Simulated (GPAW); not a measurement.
# Core-hole calculation of the Se K edge in MgSe (F-43m)

Aim: the near-edge shape at the Se K edge of MgSe (F-43m), and what the core hole does to it.

Program: GPAW 26.7.0. Level of theory: X-ray absorption from dipole matrix elements to empty bands, plane-wave PAW LDA. Results are calculated unless marked as measured.

### 1. Starting point

Symmetry: F-43m, No. 216, cubic system. The conventional cell has a = 5.938 Å, b = 5.938 Å, c = 5.938 Å, α = 90.00°, β = 90.00°, γ = 90.00°. Se has 4 Mg at 2.57 Å nearest. Mg has 4 Se at 2.57 Å nearest. Farther neighbours and most contacts between anions are not listed.

As a file:

```xyz
2
Lattice="0.0000 2.9689 2.9689 2.9689 0.0000 2.9689 2.9689 2.9689 0.0000" Properties=species:S:1:pos:R:3 pbc="T T T"
Se    4.4534    4.4534    4.4534
Mg    0.0000    0.0000    0.0000
```

### 2. The field without a hole

A plain self-consistent run shows whether there is a gap, which decides the set-up of the core-hole run.

scf.py reads:

```python
import numpy as np
from ase import Atoms
from ase.parallel import parprint, paropen
from gpaw import GPAW, PW, FermiDirac, Mixer, MixerDif, setup_paths
from gpaw.test import gen
setup_paths.insert(0, '.')
gen('Se', name='nch1s', xcname='LDA', corehole=(1, 0, 0), write_xml=True)
from gpaw.mpi import world
world.barrier()

atoms = Atoms('SeMg',
    cell=[[0, 2.96892769, 2.96892769],
     [2.96892769, 0, 2.96892769],
     [2.96892769, 2.96892769, 0]],
    scaled_positions=[[0.75, 0.75, 0.75],
     [0, 0, 0]],
    pbc=True)
atoms.calc = calc = GPAW(legacy_gpaw=True, mode=PW(430, force_complex_dtype=True), xc='LDA', setups={0: 'nch1s'},
    kpts={'size': (7, 7, 7), 'gamma': True}, occupations=FermiDirac(0.05),
    charge=0, mixer=Mixer(0.1, 5, 50), maxiter=150,
    convergence={'density': 0.0001, 'eigenstates': 1e-6}, txt='scf.txt')
energy = atoms.get_potential_energy() + calc.get_reference_energy()
ef = calc.get_fermi_level()
out = dict(energy=energy, fermi=ef, forces=atoms.get_forces().tolist())
parprint(f'all-electron energy {energy:.4f} eV, Fermi level {ef:.4f} eV')
ev = np.array([[calc.get_eigenvalues(k, s) for k in range(len(calc.get_ibz_k_points()))] for s in range(calc.get_number_of_spins())])
out['homo'], out['lumo'], out['counts'] = ev[ev < ef].max(), ev[ev > ef].min(), sorted(set((ev < ef).sum((0, 2)).tolist()))
out['filled'] = (ev[:, 0] < ef).sum(1).tolist()
import json
with paropen('out.json', 'w') as f:
    json.dump(out, f)
```

The run is started by

```bash
$ OMP_NUM_THREADS=1 mpirun -n 4 gpaw python scf.py
```

Numbers of over 12 decimals in the logs are rounded to 6 here.

The log of the run:

```text
Input parameters:
  convergence: {density: 0.0001,
                eigenstates: 1e-06}
  kpts: {gamma: True,
         size: (7, 7, 7)}
  maxiter: 150
  mixer: {backend: pulay,
          beta: 0.1,
          method: separate,
          nmaxold: 5,
          weight: 50}
  mode: {ecut: 430.0,
         force_complex_dtype: True,
         name: pw}
  occupations: {fixmagmom: False,
                name: fermi-dirac,
                width: 0.05}
  setups: {0: nch1s}

Initialize ...

[... PAW data sets ...]

Reference energy: -71444.403651  # eV

Spin-paired calculation

[... convergence settings ...]
Symmetries present (total): 24
  [... symmetry matrices ...]

343 k-points: 7 x 7 x 7 Monkhorst-Pack grid
20 k-points in the irreducible part of the Brillouin zone
       k-points in crystal coordinates                weights
   0:     0.00000000    0.00000000    0.00000000          1/343
   1:     0.14285714    0.14285714    0.00000000          6/343
   2:     0.14285714    0.14285714    0.14285714          8/343
   3:     0.28571429    0.14285714    0.14285714         12/343
   4:     0.28571429    0.28571429    0.00000000          6/343
   5:     0.28571429    0.28571429    0.14285714         24/343
   6:     0.28571429    0.28571429    0.28571429          8/343
   7:     0.42857143   -0.28571429   -0.28571429         12/343
   8:     0.42857143    0.28571429   -0.42857143         48/343
   9:     0.42857143    0.28571429   -0.28571429         24/343
          ...
  19:     0.42857143    0.42857143    0.42857143          8/343

Wave functions: Plane wave expansion
  Cutoff energy: 430.000 eV
  Number of coefficients (min, max): 1046, 1073
  Pulay-stress correction: 0.000000 eV/Ang^3 (de/decut=0.000000)
  Using FFTW library
  Wavefunction extrapolation:
    Improved wavefunction reuse through dual PAW basis

Occupation numbers: Fermi-Dirac:
  width: 0.0500  # eV

Eigensolver
   Davidson(niter=2)

Densities:
  Coarse grid: 21*21*21 grid
  Fine grid: 42*42*42 grid
  Total Charge: 0.000000

Density mixing:
  Method: separate
  Backend: pulay
  Linear mixing parameter: 0.1
  old densities: 5
  Width of damping distribution: 1.1
  Damping of long wavelength oscillations: 50

[... Hamiltonian set-up ...]
Number of atoms: 2
Number of atomic orbitals: 12
Number of bands in calculation: 12
Number of valence electrons: 16
Bands to converge: occupied

... initialized

Initializing position-dependent things.

Density initialized from atomic densities
Creating initial wave functions:
  12 bands from LCAO basis set

                     Se

       Mg

Atomic positions and initial magnetic moments

Positions:
   0 Se     4.453392    4.453392    4.453392    ( 0.0000,  0.0000,  0.0000)
   1 Mg     0.000000    0.000000    0.000000    ( 0.0000,  0.0000,  0.0000)

Unit cell:
           periodic     x           y           z      points  spacing
  1. axis:    yes    0.000000    2.968928    2.968928    21     0.1632
  2. axis:    yes    2.968928    0.000000    2.968928    21     0.1632
  3. axis:    yes    2.968928    2.968928    0.000000    21     0.1632

  Lengths:   4.198698   4.198698   4.198698
  Angles:   60.000000  60.000000  60.000000

Effective grid spacing dv^(1/3) = 0.1781

iter:   1    -8.799699
iter:   2    -8.688584   -1.11  -1.11
iter:   3    -8.490610   -1.27  -1.19
iter:   4    -8.489193   -2.20  -1.58
iter:   5    -8.487245c  -2.85  -1.76
iter:   6    -8.486891c  -3.49  -2.67
iter:   7    -8.486959c  -4.41  -3.10
iter:   8    -8.486828c  -4.85  -2.92
iter:   9    -8.486828c  -5.70  -3.81
iter:  10    -8.486830c  -6.09c -3.76
iter:  11    -8.486828c  -6.57c -3.91
iter:  12    -8.486828c  -7.02c -4.45c

Converged after 12 iterations.

Dipole moment: (3.163882, 3.163882, 3.163882) |e|*Ang

Energy contributions relative to reference atoms: (reference = -71444.403651)

Kinetic:         +9.754949
Potential:       -8.809240
External:        +0.000000
XC:              -9.315461
Entropy (-ST):   -0.000000
Local:           -0.117076
SIC:             +0.000000
--------------------------
Free energy:     -8.486828
Extrapolated:    -8.486828

Showing only first 2 kpts
 Kpt  Band  Eigenvalues  Occupancy
  0     6      1.78633    2.00000
  0     7      1.78633    2.00000
  0     8      4.19863    0.00000
  0     9      8.80265    0.00000

  1     6      1.52785    2.00000
  1     7      1.52785    2.00000
  1     8      5.46537    0.00000
  1     9      8.06037    0.00000

Fermi level: 2.77954

Gap: 2.412 eV
Transition (v -> c):
  (s=0, k=0, n=7, [0.00, 0.00, 0.00]) -> (s=0, k=0, n=8, [0.00, 0.00, 0.00])
No difference between direct/indirect transitions

Forces in eV/Ang:
  0 Se    0.00000    0.00000    0.00000
  1 Mg    0.00000   -0.00000    0.00000
Scalar-relativistic atomic LDA calculation for Se (Selenium, Z=34)
Core hole in 1s state (1s occupation: 2.0)
600 radial gridpoints.
|------------------------------------------------|
|------------------------------------------------|
[... the atom generator's iteration count ...]

Energy contributions:
-------------------------
Kinetic:    +2473.673807
XC:           -84.568572
Potential:  -4815.191637
-------------------------
Total:      -2426.086403

state      eigenvalue         ekin         rmax
-----------------------------------------------
1s^2.0 :  -458.454063   585.610500        0.029
2s^2.0 :   -58.944272   113.958427        0.165
2p^6.0 :   -51.926385   111.024402        0.132
3s^2.0 :    -7.811225    26.858720        0.503
3p^6.0 :    -5.612216    24.321149        0.500
3d^10.0:    -1.962010    19.216000        0.451
4s^2.0 :    -0.642093     3.714776        1.502
4p^4.0 :    -0.244602     2.288913        1.798
-----------------------------------------------
(units: Bohr and Hartree)

Generating PAW setup
Kinetic energy of the core from tauc = 2487.595922257786
Cutoffs:
rc(s)=1.600
rc(p)=1.900
rc(d)=1.600
rc(vbar)=1.440
rc(comp)=1.600
rc(nct)=1.900

Kinetic energy of the core states: 2457.088603
Charge: 0.0
Core electrons: 28.0
Valence electrons: 6.0
Pseudo-core charge: 1.089569
Shape function alpha=3.906
Pseudo-electron charge 7.390631
state    eigenvalue         norm
--------------------------------
4s(2) :    -0.642093     1.095786
*s    :     0.357907
4p(4) :    -0.244602     1.027373
*p    :     0.755398
*d    :     0.000000
--------------------------------

Diagonalizing with gridspacing h=0.050

state   all-electron     PAW
-------------------------------
4s:      -0.642093    -0.642657
4p:      -0.244602    -0.244988
*d:                    0.040490
*f:                    0.073581
-------------------------------
all-electron energy -71452.8905 eV, Fermi level 2.7795 eV
```

Wall time 3.8 s (4 MPI ranks of Intel Xeon 6975P-C (Granite Rapids), shared host); peak memory 0.17 GiB; 14 s of CPU time.

The mesh shows a gap of 2.41 eV, so the hole is first treated in a charged cell, without the excited electron.

### 3. Spectrum without a core hole, Se atom 1

This cheap baseline ignores the attraction of the hole: it shows the absorber's empty states as they are in the ground state. The data set with a hole of occupation 0 only carries the core orbital.

The absorber has 4 Mg at 2.57 Å (tetrahedral, site symmetry -43m).

xas.py reads:

```python
import numpy as np
from ase import Atoms
from ase.parallel import parprint, paropen
from gpaw import GPAW, PW, FermiDirac, Mixer, MixerDif, setup_paths
from gpaw.test import gen
setup_paths.insert(0, '.')
gen('Se', name='nch1s', xcname='LDA', corehole=(1, 0, 0), write_xml=True)
from gpaw.mpi import world
world.barrier()

atoms = Atoms('SeMg',
    cell=[[0, 2.96892769, 2.96892769],
     [2.96892769, 0, 2.96892769],
     [2.96892769, 2.96892769, 0]],
    scaled_positions=[[0.75, 0.75, 0.75],
     [0, 0, 0]],
    pbc=True)
atoms.calc = calc = GPAW(legacy_gpaw=True, mode=PW(430, force_complex_dtype=True), xc='LDA', setups={0: 'nch1s'},
    kpts={'size': (7, 7, 7), 'gamma': True}, occupations=FermiDirac(0.02),
    charge=0, mixer=Mixer(0.1, 5, 50), maxiter=150,
    convergence={'density': 0.0001, 'eigenstates': 1e-6}, txt='scf.txt')
energy = atoms.get_potential_energy() + calc.get_reference_energy()
ef = calc.get_fermi_level()
out = dict(energy=energy, fermi=ef, forces=atoms.get_forces().tolist())
parprint(f'all-electron energy {energy:.4f} eV, Fermi level {ef:.4f} eV')
ev = np.array([[calc.get_eigenvalues(k, s) for k in range(len(calc.get_ibz_k_points()))] for s in range(calc.get_number_of_spins())])
out['homo'], out['lumo'], out['counts'] = ev[ev < ef].max(), ev[ev > ef].min(), sorted(set((ev < ef).sum((0, 2)).tolist()))
out['filled'] = (ev[:, 0] < ef).sum(1).tolist()

from ase.units import Ha
from gpaw.xas import dipole_matrix_elements
nb = int(calc.get_number_of_electrons() / 2) + 34
top = nb
nscf = calc.fixed_density(kpts={'size': (6, 6, 6), 'gamma': True},
    convergence={'eigenstates': 1.0}, txt='nscf.txt')
nscf.diagonalize_full_hamiltonian(nbands=nb)
cell = atoms.cell.array
ops = [cell.T @ U.T @ np.linalg.inv(cell.T) for U in nscf.wfs.kd.symmetry.op_scc]
filled = [8]  # bands filled in the ground state, by spin
E = np.arange(-25, 34, 0.1)
fwhm = np.interp(E, [4, 25], [2.33, 3.5])
Y, X, zero, highest = 0, 0, 1e9, 1e9
for spin in range(nscf.get_number_of_spins()):
    wfs = nscf.wfs
    mine = wfs.bd.get_slice()  # this rank's bands
    A = dipole_matrix_elements(wfs.setups[0])
    eps = np.zeros((wfs.kd.nibzkpts, nb))
    d = np.zeros((3, A.shape[1], wfs.kd.nibzkpts, nb), complex)
    for kpt in wfs.kpt_u:
        if kpt.s == spin and 0 in kpt.P_ani:
            eps[kpt.k, mine] = kpt.eps_n * Ha
            d[:, :, kpt.k, mine] = (kpt.weight * wfs.nspins / 2) ** 0.5 * np.inner(A, kpt.P_ani[0])
    world.sum(eps)
    world.sum(d)
    T = np.einsum('amkn,bmkn->abkn', d, d.conj()).real
    T = sum(np.einsum('ai,ijkn,bj->abkn', R, T, R) for R in ops) / len(ops)
    empty = np.ones_like(eps, bool) & (np.arange(nb) >= filled[spin])
    zero, highest = min(zero, eps[empty].min()), min(highest, eps[:, top - 1].min())
    lines = [(eps, T, empty)] if spin == 0 else lines + [(eps, T, empty)]
for eps, T, empty in lines:
    f = np.einsum('aakn->akn', T).reshape(3, -1)
    x = eps.ravel() - zero
    w = np.interp(x, E, fwhm) / 2.35482
    g = np.exp(-0.5 * ((E[:, None] - x) / w) ** 2) / (w * (2 * np.pi) ** 0.5)
    Y = Y + (f * empty.ravel()) @ g.T
    X = X + (f * ~empty.ravel()) @ g.T
out.update(E=E.round(2).tolist(), xas=Y.tolist(), xes=X.tolist(), zero=zero, valid=highest - zero, nk=len(eps), nb=nb)
for i in range(0, len(E), 10):
    parprint(f'{E[i]:7.2f}', *(f'{v:10.3e}' for v in Y[:, i]))
import json
with paropen('out.json', 'w') as f:
    json.dump(out, f)
```

The run is started by

```bash
$ OMP_NUM_THREADS=1 mpirun -n 4 gpaw python xas.py
```

The log of the run:

```text
Input parameters:
  convergence: {density: 0.0001,
                eigenstates: 1e-06}
  kpts: {gamma: True,
         size: (7, 7, 7)}
  maxiter: 150
  mixer: {backend: pulay,
          beta: 0.1,
          method: separate,
          nmaxold: 5,
          weight: 50}
  mode: {ecut: 430.0,
         force_complex_dtype: True,
         name: pw}
  occupations: {fixmagmom: False,
                name: fermi-dirac,
[...]
*p    :     0.755398
*d    :     0.000000
--------------------------------

Diagonalizing with gridspacing h=0.050

state   all-electron     PAW
-------------------------------
4s:      -0.642093    -0.642657
4p:      -0.244602    -0.244988
*d:                    0.040490
*f:                    0.073581
-------------------------------
all-electron energy -71452.8905 eV, Fermi level 2.4795 eV
[...]
32.00  6.737e-08  6.737e-08  6.737e-08
  33.00  6.589e-08  6.589e-08  6.589e-08
[key lines of the parts left out:]
Converged after 12 iterations.
Dipole moment: (3.163882, 3.163882, 3.163882) |e|*Ang
Free energy:     -8.486828
Fermi level: 2.47954
```

The job ended after 10 s (4 MPI ranks; peak memory 0.3 GiB; 40 s of CPU time).

The Se K spectrum, Se atom 1, no core hole (energy from the lowest empty level; intensity scaled to a mean of 1 over the first 20 eV):

| E (eV) | intensity |
| --- | --- |
| -2.0 | 0.00 |
| -1.4 | 0.00 |
| -0.8 | 0.01 |
| -0.2 | 0.04 |
| 0.4 | 0.11 |
| 1.0 | 0.25 |
| 1.6 | 0.46 |
| 2.2 | 0.69 |
| 2.8 | 0.91 |
| 3.4 | 1.08 |
| 4.0 | 1.21 |
| 4.6 | 1.36 |
| 5.2 | 1.51 |
| 5.8 | 1.57 |
| 6.4 | 1.49 |
| 7.0 | 1.32 |
| 7.6 | 1.15 |
| 8.2 | 1.02 |
| 8.8 | 0.92 |
| 9.4 | 0.85 |
| 10.0 | 0.80 |
| 10.6 | 0.78 |
| 11.2 | 0.77 |
| 11.8 | 0.79 |
| 12.4 | 0.87 |
| 13.0 | 1.00 |
| 13.6 | 1.14 |
| 14.2 | 1.21 |
| 14.8 | 1.17 |
| 15.4 | 1.05 |
| 16.0 | 0.96 |
| 16.6 | 0.96 |
| 17.2 | 1.04 |
| 17.8 | 1.14 |
| 18.4 | 1.19 |
| 19.0 | 1.17 |
| 19.6 | 1.07 |
| 20.2 | 0.96 |
| 20.8 | 0.88 |
| 21.4 | 0.89 |
| 22.0 | 0.97 |
| 22.6 | 1.08 |
| 23.2 | 1.16 |
| 23.8 | 1.17 |
| 24.4 | 1.10 |
| 25.0 | 0.98 |
| 25.6 | 0.85 |
| 26.2 | 0.73 |
| 26.8 | 0.65 |
| 27.4 | 0.61 |
| 28.0 | 0.61 |
| 28.6 | 0.63 |
| 29.2 | 0.65 |
| 29.8 | 0.67 |
| 30.4 | 0.68 |
| 31.0 | 0.68 |
| 31.6 | 0.66 |

Main maxima below 30 eV (height): 5.8 eV (1.57), 14.2 eV (1.21), 18.4 eV (1.19) and 23.6 eV (1.17). A K edge sees empty p states on the absorber.

The same matrix elements for filled bands give the Se K emission of Se atom 1 (ground-state approximation; energy from the lowest empty level, largest value 1):

| E (eV) | emission |
| --- | --- |
| -24.00 | 0.00 |
| -23.25 | 0.00 |
| -22.50 | 0.00 |
| -21.75 | 0.00 |
| -21.00 | 0.00 |
| -20.25 | 0.00 |
| -19.50 | 0.00 |
| -18.75 | 0.00 |
| -18.00 | 0.00 |
| -17.25 | 0.00 |
| -16.50 | 0.00 |
| -15.75 | 0.00 |
| -15.00 | 0.00 |
| -14.25 | 0.00 |
| -13.50 | 0.00 |
| -12.75 | 0.00 |
| -12.00 | 0.00 |
| -11.25 | 0.00 |
| -10.50 | 0.00 |
| -9.75 | 0.00 |
| -9.00 | 0.00 |
| -8.25 | 0.00 |
| -7.50 | 0.02 |
| -6.75 | 0.09 |
| -6.00 | 0.25 |
| -5.25 | 0.49 |
| -4.50 | 0.75 |
| -3.75 | 0.97 |
| -3.00 | 0.94 |
| -2.25 | 0.62 |
| -1.50 | 0.26 |
| -0.75 | 0.07 |
| 0.00 | 0.01 |
| 0.75 | 0.00 |
| 1.50 | 0.00 |
| 2.25 | 0.00 |
| 3.00 | 0.00 |

Emission maxima: -3.4 eV (1.00).

### 4. Supercell without a hole, the energy reference

The photon energy needs a difference of total energies, so the cell and mesh of the coming hole run are first run without a hole.

Changes to scf.py since step 2:

```diff
@@ -10,11 +10,17 @@
 
-atoms = Atoms('SeMg',
-    cell=[[0, 2.96892769, 2.96892769],
-     [2.96892769, 0, 2.96892769],
-     [2.96892769, 2.96892769, 0]],
+atoms = Atoms('Se4Mg4',
+    cell=[[0, 0, 5.93785539],
+     [5.93785539, 0, 0],
+     [0, 5.93785539, 0]],
     scaled_positions=[[0.75, 0.75, 0.75],
-     [0, 0, 0]],
+     [0.75, 0.25, 0.25],
+     [0.25, 0.25, 0.75],
+     [0.25, 0.75, 0.25],
+     [0, 0, 0],
+     [0, 0.5, 0.5],
+     [0.5, 0.5, 0],
+     [0.5, 0, 0.5]],
     pbc=True)
 atoms.calc = calc = GPAW(legacy_gpaw=True, mode=PW(430, force_complex_dtype=True), xc='LDA', setups={0: 'nch1s'},
-    kpts={'size': (7, 7, 7), 'gamma': True}, occupations=FermiDirac(0.05),
+    kpts={'size': (3, 3, 3), 'gamma': True}, occupations=FermiDirac(0.02),
     charge=0, mixer=Mixer(0.1, 5, 50), maxiter=150,
```

The run is started by

```bash
$ OMP_NUM_THREADS=1 mpirun -n 4 gpaw python scf.py
```

The log of the run:

```text
Input parameters:
  convergence: {density: 0.0001,
                eigenstates: 1e-06}
  kpts: {gamma: True,
         size: (3, 3, 3)}
  maxiter: 150
  mixer: {backend: pulay,
          beta: 0.1,
          method: separate,
          nmaxold: 5,
          weight: 50}
  mode: {ecut: 430.0,
         force_complex_dtype: True,
         name: pw}
  occupations: {fixmagmom: False,
                name: fermi-dirac,
[...]
4s(2) :    -0.642093     1.095786
*s    :     0.357907
4p(4) :    -0.244602     1.027373
*p    :     0.755398
*d    :     0.000000
--------------------------------

Diagonalizing with gridspacing h=0.050

state   all-electron     PAW
-------------------------------
4s:      -0.642093    -0.642657
4p:      -0.244602    -0.244988
*d:                    0.040490
*f:                    0.073581
-------------------------------
all-electron energy -285811.5562 eV, Fermi level 2.4795 eV
[key lines of the parts left out:]
Converged after 13 iterations.
Dipole moment: (0.000017, 0.000017, 0.000017) |e|*Ang
Free energy:    -33.941607
Fermi level: 2.47954
```

Elapsed: 6.7 s, on 4 MPI ranks; peak memory 0.2 GiB; 26 s of CPU time.

Reference energy: -285811.556 eV with the cores included.

(Part 1 of 3 ends here.)

[Banner, clock and machine lines of the logs are left out without a mark of their own.]

[Logs are printed without paths, hosts, clocks, repeated set-up lines and the standing remarks that a program may print on its own settings, such as how far it seeks lower states.]

[Hosts, paths, dates, database ids (printed as entryN), source tags and the programs' standing remarks are cut or masked in the printed files.]

[Lists of maxima count a maximum above −3 eV only where it reaches 4 % of the highest in the window and stands out from its surroundings by 2 % of it (1.5 % where it reaches 55 %); shoulders and weaker maxima are passed over, and of the rest the first, up to two pre-edge ones and the few strongest are named.]
